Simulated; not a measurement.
# From r2SCAN to G0W0: SiO2 (Ima2), part 2 of 2

Aim: the quasiparticle gap of SiO2 (Ima2), starting from r2SCAN.

r2SCAN, then G0W0 on it, plane waves, PAW. Known limits of the many-body steps: finite bands, screening cutoff and k mesh; no spin-orbit coupling in G0W0.

So far. Step 2 (Bands along the symmetry lines): Over mesh and path the gap is 6.470 eV, from k = (0.000, -0.500, 0.500) to k = Γ. The least direct gap found is 6.751 eV, at k = Γ.

In doubt: masses and optical values from hybrid runs of this build are listed as unsure (in some of the runs), which bears on the screening that GW takes from such a start.

## Step 3: The quasiparticle correction

G0W0 replaces the xc potential by a self-energy built once from the orbitals of the start. Levels are corrected in the window of bands that the input names, at points of the mesh.

This step: G0W0 on r2SCAN, plane waves, PAW.

File input.yaml:

```yaml
crystal:
  lattice:
    - [-5.1085, 3.97895, 2.47825]
    - [5.1085, -3.97895, 2.47825]
    - [5.1085, 3.97895, -2.47825]
  atoms:
    - { symbol: Si, position: [0.8566, 0.60183, 0.45843] }
    - { symbol: Si, position: [0.1434, 0.39817, 0.54157] }
    - { symbol: Si, position: [0.8566, 0.89817, 0.75477] }
    - { symbol: Si, position: [0.1434, 0.10183, 0.24523] }
    - { symbol: O, position: [0.87536, 0.7641, 0.26992] }
    - { symbol: O, position: [0.49418, 0.60544, 0.73008] }
    - { symbol: O, position: [0.87536, 0.10544, 0.61126] }
    - { symbol: O, position: [0.49418, 0.2641, 0.38874] }
    - { symbol: O, position: [0.9661, 0.79157, 0.67453] }
    - { symbol: O, position: [0.11704, 0.29157, 0.32547] }
    - { symbol: O, position: [0.09431, 0.59431, 0.5] }
    - { symbol: O, position: [0.09431, 0.09431, 0.0] }
kpoints:
  mp_grid: { grid: [4, 4, 4] }
hamiltonian:
  xc: r2scan
  pseudopotentials: { kind: paw, source: dft }
scf:
  occupations: { method: fixed }
gw:
  n_empty_bands: 1392
  ecut_chi: 210.0
  qp_bands: [v4, c4]
  qp_kpoints: band_edges
  screening: { model: contour_deformation }
```

The run is started by

```console
dft run input.yaml --threads 16 --pin off --max-ram 82944MiB --backend cuda --events-out ev --progress --plain --runs-dir out --devices 1 --max-vram 78GiB
```

Numbers of over 12 decimals in the logs are rounded to 6 here.

The log of the run:

```text
GPUs: using 1 of 1 available (devices: 1).
[...]
concurrent solve slots: 9 of 16 are kept, ahead of what memory takes: no pass of the eigensolver takes more rounds on 9
[...]
Crystal: 12 atoms, lattice volume = 201.496 Å³
Basis set: ecut = 1050 eV, 15527 PW (Γ), exchange–correlation on 360×360×360 points (64 copies of the dense FFT grid, shifted against one another)
Bands: 44, of which v1, the nominal top of the filled ones, is band 32 counted from 1 (31 counted from 0)
Symmetry: 4 space group operations
[...]
k-points: 18 of 64 (time reversal used)
[...]
SCF iter   1: F=—  HF=-7128.022418 eV  |F-HF|=—  |Δ(HF+E_count)|=         —  Δρ=1.13e-1  dr2=2.34e1  dr2_τ=1.10e1  ethr=3.10e-3  ⟨swp⟩=5.6  Hψ=3767  notcnv=0  defer=169
[...]
SCF iter   9: F=-7122.643801 eV  HF=-7122.643801 eV  |F-HF|=1.32e-7  |Δ(HF+E_count)|=   8.01e-6  Δρ=3.22e-6  dr2=1.66e-8  dr2_τ=4.64e-9  ethr=1.56e-10  ⟨swp⟩=19.1  Hψ=4911  notcnv=0
SCF 1 converged in 9 iterations: F = -7122.643801 eV  dr2 = 1.66e-8
[...]
SCF converged after 9 iterations
[...]
10    36      9.0680    -5.4221    -2.8224    -9.2881  0.8849    10.1167    10.1116  root
    11    29     -1.3891   -25.9697     3.5396   -20.3697  0.8191    -3.4829    -3.4495  root
    11    30     -1.3492   -26.4504     3.5400   -20.8915  0.8191    -3.3992    -3.3680  root
    11    31     -0.8371   -26.4273     3.4839   -20.9648  0.8199    -2.8449    -2.8157  root
    11    32     -0.5743   -26.7949     3.4873   -21.3583  0.8200    -2.5513    -2.5236  root
    11    33      8.0070    -6.2498    -2.9173   -10.2650  0.8856     9.1103     9.1049  root
    11    34      9.0013    -4.6883    -2.6730    -8.2999  0.8910     9.9440     9.9400  root
    11    35      9.2119    -6.5426    -3.3566   -11.1818  0.8761    10.5027    10.4945  root
    11    36      9.2949    -7.0978    -3.3544   -11.7745  0.8739    10.6262    10.6172  root
    12    29     -1.3692   -26.1469     3.5464   -20.5545  0.8191    -3.4477    -3.4151  root
    12    30     -1.3293   -26.3402     3.5519   -20.7687  0.8185    -3.3805    -3.3489  root
    12    31     -0.7750   -26.4630     3.4858   -20.9988  0.8201    -2.7825    -2.7534  root
    12    32     -0.5392   -26.7758     3.4815   -21.3443  0.8203    -2.5167    -2.4891  root
    12    33      8.1251    -7.0222    -3.1063   -11.3610  0.8785     9.3648     9.3577  root
    12    34      8.3900    -4.0644    -2.4045    -7.2445  0.8994     9.1681     9.1656  root
    12    35      8.5340    -7.2427    -3.2225   -11.7437  0.8764     9.8204     9.8125  root
    12    36      9.3174    -6.6847    -3.4218   -11.4311  0.8737    10.6508    10.6419  root
    13    29     -1.4824   -25.9385     3.5576   -20.3176  0.8186    -3.5795    -3.5456  root
    13    30     -1.3122   -26.3503     3.5472   -20.7871  0.8186    -3.3596    -3.3282  root
    13    31     -0.6575   -26.5704     3.4860   -21.1203  0.8202    -2.6500    -2.6216  root
    13    32     -0.6072   -26.7473     3.4809   -21.3092  0.8203    -2.5923    -2.5644  root
    13    33      7.6727    -5.9588    -2.7955    -9.7991  0.8876     8.7222     8.7175  root
    13    34      8.8912    -6.4063    -3.0881   -10.6905  0.8795    10.0942    10.0873  root
    13    35      9.0114    -7.2725    -3.3772   -11.9915  0.8730    10.3623    10.3532  root
    13    36      9.0252    -5.6228    -2.8693    -9.5418  0.8865    10.0801    10.0749  root
    14    29     -1.2408   -26.3492     3.5439   -20.7858  0.8190    -3.2916    -3.2603  root
    14    30     -1.1535   -26.4130     3.5081   -20.9001  0.8198    -3.1886    -3.1583  root
    14    31     -0.9318   -26.3570     3.4822   -20.8812  0.8200    -2.9552    -2.9253  root
    14    32     -0.6512   -26.5505     3.4879   -21.0943  0.8202    -2.6481    -2.6195  root
    14    33      6.8587    -6.1991    -2.8470   -10.1103  0.8878     7.9277     7.9229  root
    14    34      8.4475    -4.3306    -2.4803    -7.6260  0.8978     9.2655     9.2626  root
    14    35      8.6036    -7.2478    -3.2423   -11.7706  0.8764     9.8921     9.8841  root
    14    36      9.6406    -6.0038    -3.4452   -10.7671  0.8728    10.9678    10.9588  root
    15    29     -1.3666   -26.2096     3.5253   -20.6506  0.8194    -3.4321    -3.4002  root
    15    30     -1.1375   -26.5723     3.5336   -21.0496  0.8190    -3.1563    -3.1265  root
    15    31     -0.7286   -26.5310     3.4790   -21.0769  0.8204    -2.7324    -2.7036  root
    15    32     -0.6188   -26.6043     3.4844   -21.1559  0.8203    -2.6110    -2.5828  root
    15    33      7.3183    -6.6015    -2.9789   -10.7232  0.8837     8.4668     8.4610  root
    15    34      7.9335    -5.1367    -2.5987    -8.6556  0.8932     8.8573     8.8537  root
    15    35      8.8855    -6.4947    -3.0551   -10.7160  0.8811    10.0583    10.0517  root
[...]
16    33      6.5488    -5.8765    -2.7846    -9.6728  0.8906     7.5647     7.5605  root
    16    34      8.8789    -5.5940    -2.8395    -9.4761  0.8871     9.9266     9.9215  root
    16    35      9.2416    -6.0308    -2.9964   -10.1764  0.8803    10.3973    10.3908  root
    16    36      9.5989    -7.2169    -3.3079   -11.8184  0.8745    10.9012    10.8925  root
    17    29     -1.4973   -25.9427     3.5288   -20.3593  0.8194    -3.5850    -3.5518  root
    17    30     -1.0968   -26.6524     3.5331   -21.1402  0.8189    -3.1054    -3.0759  root
    17    31     -0.6117   -26.5428     3.4853   -21.0923  0.8204    -2.6053    -2.5769  root
    17    32     -0.5889   -26.7338     3.4758   -21.2988  0.8205    -2.5760    -2.5481  root
    17    33      7.9277    -5.6259    -2.7476    -9.3821  0.8886     8.9407     8.9362  root
    17    34      7.9584    -7.2975    -3.1611   -11.7102  0.8784     9.2173     9.2100  root
    17    35      8.5711    -5.1144    -2.7023    -8.7798  0.8908     9.5384     9.5342  root
    17    36      8.9347    -6.8710    -3.0817   -11.1769  0.8775    10.1661    10.1588  root
```

Wall time 4.4 min (1 × NVIDIA GB200 (shared by 2 runs) with 16 threads of Arm Neoverse V2, shared host); peak memory 16 GiB.

This step gave:

```yaml
bands_summed: 1424
rpa_eps_infinity_on_this_mesh_eigenvalues: 1.838, 1.884, 1.914
plane_waves_in_the_screening_matrix: 1405
q_points_in_the_mesh: 64
g0w0_gap_over_the_corrected_points: 9.390 eV
k_of_the_valence_top: 0, -0.5, -0.5
k_of_the_conduction_bottom: 0, 0, 0
starting_gap_on_the_mesh: 6.475 eV
z_at_the_valence_top: 0.8201
z_at_the_conduction_bottom: 0.8934
least_direct_g0w0_gap_over_the_corrected_points: 9.711 eV
```

Over all 18 irreducible mesh points the G0W0 gap is 9.390 eV, from k = (0.000, -0.500, -0.500) to k = Γ. The r2SCAN gap of this run on the mesh is 6.475 eV. The two states that bound the G0W0 gap lie that far apart at the start, so the correction of the gap is 9.390 − 6.475 = +2.915 eV. The start of this run differs from the step before in mesh (6×6×6 and 4×4×4), files (soft_2 PAW and hard PAW) and plane-wave cutoff (500 eV and 1050 eV).

Labels follow the order of the start: v1 is the top filled band, c1 the lowest empty one; levels that stay degenerate share a row, the window can cut a multiplet, doubted levels are not marked in this list, bands outside the window were not corrected, and the list may be a part of the corrected levels. The levels before and after the correction (eV, zero at the valence-band top of each column):

```tsv
	conduction bottom	valence top
Kohn-Sham	6.47	0.00
G0W0	9.39	0.00
```

```tsv
	level	occupation	energy (eV)
Kohn-Sham	Γ v3	2	-0.701
Kohn-Sham	Γ v2	2	-0.447
Kohn-Sham	Γ v1	2	-0.281
Kohn-Sham	Γ c1	0	6.475
Kohn-Sham	Γ c2	0	10.024
Kohn-Sham	Γ c3	0	10.057
Kohn-Sham	(0 -0.5 -0.5) v3	2	-0.782
Kohn-Sham	(0 -0.5 -0.5) v2	2	-0.459
Kohn-Sham	(0 -0.5 -0.5) v1	2	0.000
Kohn-Sham	(0 -0.5 -0.5) c1	0	8.840
Kohn-Sham	(0 -0.5 -0.5) c2	0	9.401
Kohn-Sham	(0 -0.5 -0.5) c3	0	9.769
G0W0	Γ v3	2	-0.778
G0W0	Γ v2	2	-0.483
G0W0	Γ v1	2	-0.321
G0W0	Γ c1	0	9.390
G0W0	Γ c2	0	12.962
G0W0	Γ c3	0	13.100
G0W0	(0 -0.5 -0.5) v3	2	-0.866
G0W0	(0 -0.5 -0.5) v2	2	-0.507
G0W0	(0 -0.5 -0.5) v1	2	0.000
G0W0	(0 -0.5 -0.5) c1	0	11.982
G0W0	(0 -0.5 -0.5) c2	0	12.304
G0W0	(0 -0.5 -0.5) c3	0	12.750
```

The parts of the quasiparticle energy for the two states that bound the G0W0 gap, in eV on the run's own scale (QP = start + Σx + Σc − Vxc, with Σc at the quasiparticle energy):

```tsv
edge	k	band	start	Σx	Σc	Vxc	Z	QP
valence top	(0.000, -0.500, -0.500)	32	−0.505	−26.848	3.482	−21.424	0.820	−2.447
conduction bottom	Γ	33	5.970	−5.616	−2.762	−9.351	0.893	6.943
```

## Step 4: Side by side

Each gap is the least one over the points named; times are wall times on shared hosts, not benchmarks. A G0W0 time includes the run's own self-consistent start. Rows marked * are further runs, not shown as steps, whose inputs differ from the G0W0 step on the same start in the columns given; solver thresholds can differ too. Symmetry makes (0.000, -0.500, 0.500) and (0.000, -0.500, -0.500) one point.

```tsv
level	mesh	files, cutoff	bands summed, screening	points	gap (eV)	valence top	conduction bottom	least direct gap (eV)	time
r2SCAN	6×6×6	soft_2 PAW, 500 eV	-	mesh and path	6.470	(0.000, -0.500, 0.500)	Γ	6.751	3.8 s
G0W0@r2SCAN*	4×4×4	hard PAW, 1050 eV	710, 130 eV	all 18 irreducible mesh points	9.166	(0.000, -0.500, -0.500)	Γ	9.499	1.8 min
G0W0@r2SCAN	4×4×4	hard PAW, 1050 eV	1424, 210 eV	all 18 irreducible mesh points	9.390	(0.000, -0.500, -0.500)	Γ	9.711	4.4 min
G0W0@r2SCAN*	6×6×6	hard PAW, 1050 eV	710, 130 eV	all 46 irreducible mesh points	9.162	(0.000, -0.500, -0.500)	Γ	9.494	11 min
```

## Step 5: Summary of results

* r2SCAN gap over mesh and path: 6.470 eV, from k = (0.000, -0.500, 0.500) to k = Γ
* G0W0@r2SCAN gap over all 18 irreducible mesh points: 9.390 eV, from k = (0.000, -0.500, -0.500) to k = Γ
* GW settings: 4×4×4 mesh, 1392 empty bands, screening to 210 eV, hard PAW files
* known limits: finite bands, screening cutoff and k mesh; no spin-orbit coupling in G0W0

Over all 18 irreducible mesh points the G0W0 gap is 9.390 eV, from k = (0.000, -0.500, -0.500) to k = Γ. The r2SCAN gap of this run on the mesh is 6.475 eV. The two states that bound the G0W0 gap lie that far apart at the start, so the correction of the gap is 9.390 − 6.475 = +2.915 eV. The valence state moves by −2.447 − (−0.505) = −1.942 eV and the conduction state by 6.943 − 5.970 = +0.973 eV, on the run's own scale; with 710 bands the edge states move by −1.667 and +1.025 eV, so the split between the edges depends on the bands and cutoff. Both edges that r2SCAN shows over mesh and path lie at k points where levels were corrected. Levels at other points were not corrected, so a lower G0W0 gap elsewhere in the zone is not ruled out. From 710 bands and 130 eV to 1424 bands and 210 eV the gap moves by 9.390 − 9.166 = +0.224 eV; bands and screening cutoff rise together, so their parts are not told apart. Two runs can't test a law of convergence, so the limit is not known. With the 6×6×6 mesh in place of the 4×4×4 mesh and all else as in the G0W0@r2SCAN row with 710 bands, the gap differs by 9.162 − 9.166 = −0.004 eV, and that of the start by 6.475 − 6.475 = +0.000 eV. G0W0 on other starts in this series, not shown as steps and not all at these settings: 9.759 eV on HSE06 (4×4×4, hard PAW, 1424 bands, 210 eV). The G0W0 runs are scalar-relativistic. G0W0 is shown with one set of atomic data (hard PAW), so the error from the files is not known here.

[Paths, hosts, dates, memory and timing lines, banners, echoed tables and standing remarks are left out of the program output.]

[Logs are printed without paths, hosts, clocks, repeated set-up lines and the standing remarks that a program may print on its own settings, such as how far it seeks lower states.]

[Runs of the session that timed out or met a known fault of the program may be left out.]

[Cells called generated may have been cut or substituted from an entry of the Crystallography Open Database or the Materials Project.]

[Hosts, paths, dates, database ids (printed as entryN), source tags and the programs' standing remarks are cut or masked in the printed files.]

[Where an RPA ε∞ is given, it is that of the G0W0 mesh and is not shown converged in it. Names of k-points follow the symmetry that the program found, which can be lower than the space group named. Band edges on a path are those of the sampled points; other points can move an edge, and change direct to indirect where valleys lie close.]

[Hybrid gaps are those of their k-mesh and are not shown converged in it.]
